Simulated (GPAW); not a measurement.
# CuTe (Immm): the Te K absorption edge, part 3 of 3

Aim: the near-edge shape at the Te K edge of CuTe (Immm), and what the core hole does to it.

GPAW 26.7.0; X-ray absorption from dipole matrix elements to empty bands, plane-wave PAW LDA.

So far. Step 3 (Spectrum without a core hole, Te atom 1): Main maxima below 26 eV (height): 9.4 eV (1.22). A K edge sees empty p states on the absorber. Step 5 (Spectrum with XCH, Te atom 1): Main maxima below 25 eV (height): 8.8 eV (1.25). 

### 7. Spectrum with XCH, Te atom 1

A smaller cell brings the holes closer; here they are 4.0 Å apart.

Changed against the first core-hole run: supercell atoms from 12 to 6; the field's mesh follows (3×3×3 to 5×5×5).

File xas.py:

```python
import numpy as np
from ase import Atoms
from ase.parallel import parprint, paropen
from gpaw import GPAW, PW, FermiDirac, Mixer, MixerDif, setup_paths
from gpaw.test import gen
setup_paths.insert(0, '.')
gen('Te', name='fch1s', xcname='LDA', corehole=(1, 0, 1), write_xml=True)
from gpaw.mpi import world
world.barrier()

atoms = Atoms('Te3Cu3',
    cell=[[0, -4.02993, 0],
     [0, 0, 5.28231],
     [-5.84514, -2.014965, 2.641155]],
    scaled_positions=[[0.5, 0, 0],
     [0.83333333, 0.33333333, 0.33333333],
     [0.16666667, 0.66666667, 0.66666667],
     [0.16666667, 0.16666667, 0.66666667],
     [0.5, 0.5, 0],
     [0.83333333, 0.83333333, 0.33333333]],
    pbc=True)
atoms.calc = calc = GPAW(legacy_gpaw=True, mode=PW(430), xc='LDA', setups={0: 'fch1s'},
    kpts={'size': (5, 5, 5), 'gamma': True}, occupations=FermiDirac(0.1),
    charge=-1, mixer=Mixer(0.1, 5, 50), maxiter=150,
    convergence={'density': 0.0001}, txt='scf.txt')
energy = atoms.get_potential_energy() + calc.get_reference_energy()
ef = calc.get_fermi_level()
out = dict(energy=energy, fermi=ef, forces=atoms.get_forces().tolist())
parprint(f'all-electron energy {energy:.4f} eV, Fermi level {ef:.4f} eV')
ev = np.array([[calc.get_eigenvalues(k, s) for k in range(len(calc.get_ibz_k_points()))] for s in range(calc.get_number_of_spins())])
out['homo'], out['lumo'], out['counts'] = ev[ev < ef].max(), ev[ev > ef].min(), sorted(set((ev < ef).sum((0, 2)).tolist()))
out['filled'] = (ev[:, 0] < ef).sum(1).tolist()

from ase.units import Ha
from gpaw.xas import dipole_matrix_elements
nb = int(calc.get_number_of_electrons() / 2) + 77
top, nb = nb, nb + 8 + nb // 12
nscf = calc.fixed_density(kpts={'size': (5, 5, 5), 'gamma': True}, nbands=nb,
    convergence={'bands': top, 'eigenstates': 1e-5}, maxiter=60, txt='nscf.txt')
cell = atoms.cell.array
ops = [cell.T @ U.T @ np.linalg.inv(cell.T) for U in nscf.wfs.kd.symmetry.op_scc]
E = np.arange(-6, 34, 0.1)
fwhm = np.interp(E, [4, 25], [9.89, 9.89])
Y, X, zero, highest = 0, 0, 1e9, 1e9
for spin in range(nscf.get_number_of_spins()):
    wfs = nscf.wfs
    A = dipole_matrix_elements(wfs.setups[0])
    eps = np.zeros((wfs.kd.nibzkpts, nb))
    d = np.zeros((3, A.shape[1], wfs.kd.nibzkpts, nb), complex)
    for kpt in wfs.kpt_u:
        if kpt.s == spin and 0 in kpt.P_ani:
            eps[kpt.k] = kpt.eps_n * Ha
            d[:, :, kpt.k] = (kpt.weight * wfs.nspins / 2) ** 0.5 * np.inner(A, kpt.P_ani[0])
    world.sum(eps)
    world.sum(d)
    T = np.einsum('amkn,bmkn->abkn', d, d.conj()).real
    T = sum(np.einsum('ai,ijkn,bj->abkn', R, T, R) for R in ops) / len(ops)
    empty = eps > ef
    zero, highest = min(zero, eps[empty].min()), min(highest, eps[:, top - 1].min())
    lines = [(eps, T, empty)] if spin == 0 else lines + [(eps, T, empty)]
for eps, T, empty in lines:
    f = np.einsum('aakn->akn', T).reshape(3, -1)
    x = eps.ravel() - zero
    w = np.interp(x, E, fwhm) / 2.35482
    g = np.exp(-0.5 * ((E[:, None] - x) / w) ** 2) / (w * (2 * np.pi) ** 0.5)
    Y = Y + (f * empty.ravel()) @ g.T
    X = X + (f * ~empty.ravel()) @ g.T
out.update(E=E.round(2).tolist(), xas=Y.tolist(), xes=X.tolist(), zero=zero, valid=highest - zero, nk=len(eps), nb=nb)
for i in range(0, len(E), 10):
    parprint(f'{E[i]:7.2f}', *(f'{v:10.3e}' for v in Y[:, i]))
import json
with paropen('out.json', 'w') as f:
    json.dump(out, f)
```

Command:

```sh
$ OMP_NUM_THREADS=1 mpirun -n 4 gpaw python xas.py
```

Numbers of over 12 decimals in the logs are rounded to 6 here.

Output:

```text
Input parameters:
  charge: -1
  convergence: {density: 0.0001}
  kpts: {gamma: True,
         size: (5, 5, 5)}
  maxiter: 150
  mixer: {backend: pulay,
          beta: 0.1,
          method: separate,
          nmaxold: 5,
          weight: 50}
  mode: {ecut: 430.0,
         name: pw}
  occupations: {fixmagmom: False,
                name: fermi-dirac,
                width: 0.1}
  setups: {0: fch1s}

Initialize ...

[...]
warnings.warn('Using symmetrized grid: ({},{},{}).\n'.format(*N_c))
<dir> UserWarning: Initial realspace grid (20,27,35) inconsistent with symmetries.
  warnings.warn(
<dir> UserWarning: Using symmetrized grid: (35,35,35).

  warnings.warn('Using symmetrized grid: ({},{},{}).\n'.format(*N_c))
all-electron energy -656915.1292 eV, Fermi level 7.1201 eV
[...]
32.00  1.267e-08  1.187e-08  1.212e-08
  33.00  1.197e-08  1.137e-08  1.163e-08
[key lines of the parts left out:]
Converged after 17 iterations.
Dipole moment: (0.000000, 0.000000, -0.000000) |e|*Ang
Free energy:    -34.573889
Fermi level: 7.12014
```

Run time: 84 s. Hardware: 4 MPI ranks of Arm Neoverse V2, shared host; peak memory 0.33 GiB; 5.6 min of CPU time.

These settings depart from the first run's and aren't meant as converged.

The scaled spectrum changes by 0 % r.m.s. The highest intensity below 24 eV stays at 8.8 eV.

| E (eV) | first run | this run |
| --- | --- | --- |
| -2.0 | 0.31 | 0.31 |
| -0.5 | 0.45 | 0.45 |
| 1.0 | 0.62 | 0.62 |
| 2.5 | 0.79 | 0.79 |
| 4.0 | 0.96 | 0.96 |
| 5.5 | 1.10 | 1.10 |
| 7.0 | 1.20 | 1.21 |
| 8.5 | 1.25 | 1.25 |
| 10.0 | 1.23 | 1.23 |
| 11.5 | 1.17 | 1.16 |
| 13.0 | 1.08 | 1.08 |
| 14.5 | 0.99 | 0.99 |
| 16.0 | 0.92 | 0.92 |
| 17.5 | 0.88 | 0.89 |
| 19.0 | 0.87 | 0.88 |
| 20.5 | 0.88 | 0.89 |
| 22.0 | 0.92 | 0.93 |
| 23.5 | 0.96 | 0.97 |
| 25.0 | 1.01 | 1.01 |
| 26.5 | 1.05 | 1.05 |
| 28.0 | 1.07 | 1.07 |
| 29.5 | 1.06 | 1.06 |

### 8. With and without the hole

Both curves are counted from their own zero, so only the shift of weight within the empty states shows.

| E (eV) | no hole | XCH |
| --- | --- | --- |
| -2.0 | 0.41 | 0.31 |
| -1.0 | 0.50 | 0.41 |
| 0.0 | 0.60 | 0.51 |
| 1.0 | 0.70 | 0.62 |
| 2.0 | 0.79 | 0.73 |
| 3.0 | 0.88 | 0.85 |
| 4.0 | 0.96 | 0.96 |
| 5.0 | 1.04 | 1.06 |
| 6.0 | 1.11 | 1.14 |
| 7.0 | 1.16 | 1.20 |
| 8.0 | 1.20 | 1.24 |
| 9.0 | 1.22 | 1.25 |
| 10.0 | 1.22 | 1.23 |
| 11.0 | 1.19 | 1.19 |
| 12.0 | 1.15 | 1.14 |
| 13.0 | 1.10 | 1.08 |
| 14.0 | 1.04 | 1.02 |
| 15.0 | 0.98 | 0.97 |
| 16.0 | 0.93 | 0.92 |
| 17.0 | 0.88 | 0.89 |
| 18.0 | 0.85 | 0.88 |
| 19.0 | 0.83 | 0.87 |
| 20.0 | 0.82 | 0.88 |
| 21.0 | 0.82 | 0.89 |
| 22.0 | 0.83 | 0.92 |
| 23.0 | 0.85 | 0.95 |
| 24.0 | 0.87 | 0.98 |
| 25.0 | 0.90 | 1.01 |
| 26.0 | 0.92 | 1.04 |
| 27.0 | 0.94 | 1.06 |
| 28.0 | 0.95 | 1.07 |
| 29.0 | 0.95 | 1.07 |
| 30.0 | 0.93 | 1.05 |

With each curve scaled to its own mean, the area from −2 to 6 eV with the hole is 5.9 against 6.2, and the centre of weight from −1 to 20 eV moves by +0.1 eV (first and strongest maxima below 20 eV: 9.4 eV (1.22) without the hole, 8.8 eV (1.25) with it), a small effect on these measures.

### 9. Results

```json
{
  "absorber and edge": "Te K, atom 1 of the ground-state input (counted from 1)",
  "surroundings": "2 Cu at 2.64 Å and 4 Cu at 2.80 Å (distorted octahedral, site symmetry mmm)",
  "highest intensity below 24 eV": "8.8 eV above the zero, height 1.25"
}
```

The Te K edge of atom 1, with 2 Cu at 2.64 Å and 4 Cu at 2.80 Å (distorted octahedral, site symmetry mmm), has its highest intensity of the first 24 eV at 8.8 eV above the zero, 1.2 times the mean level of the first 20 eV (Gaussian full width 9.89 eV). With each curve scaled to its own mean, the area from −2 to 6 eV with the hole is 5.9 against 6.2, and the centre of weight from −1 to 20 eV moves by +0.1 eV (first and strongest maxima below 20 eV: 9.4 eV (1.22) without the hole, 8.8 eV (1.25) with it), a small effect on these measures. A cell with holes 4.0 Å apart changes the curve by 0 % r.m.s. (0 % after the best shift). The script folds with a Gaussian, whereas the core hole's own line is a Lorentzian, so the onset is too steep and the first peak too high. The primitive cell holds an odd number of electrons, so a spin-paired run has to come out metallic; that is right for a metal, but some such compounds are magnetic or distorted insulators. Lifetime broadening is put in by hand, and intensities beyond about 20 eV depend on it and on the partial waves. The structure is a computed Materials Project entry and may be a hypothetical form.

[Banner, clock and machine lines of the logs are left out without a mark of their own.]

[Logs are printed without paths, hosts, clocks, repeated set-up lines and the standing remarks that a program may print on its own settings, such as how far it seeks lower states.]

[Hosts, paths, dates, database ids (printed as entryN), source tags and the programs' standing remarks are cut or masked in the printed files.]

[Lists of maxima count a maximum above −3 eV only where it reaches 4 % of the highest in the window and stands out from its surroundings by 2 % of it (1.5 % where it reaches 55 %); shoulders and weaker maxima are passed over, and of the rest the first, up to two pre-edge ones and the few strongest are named.]
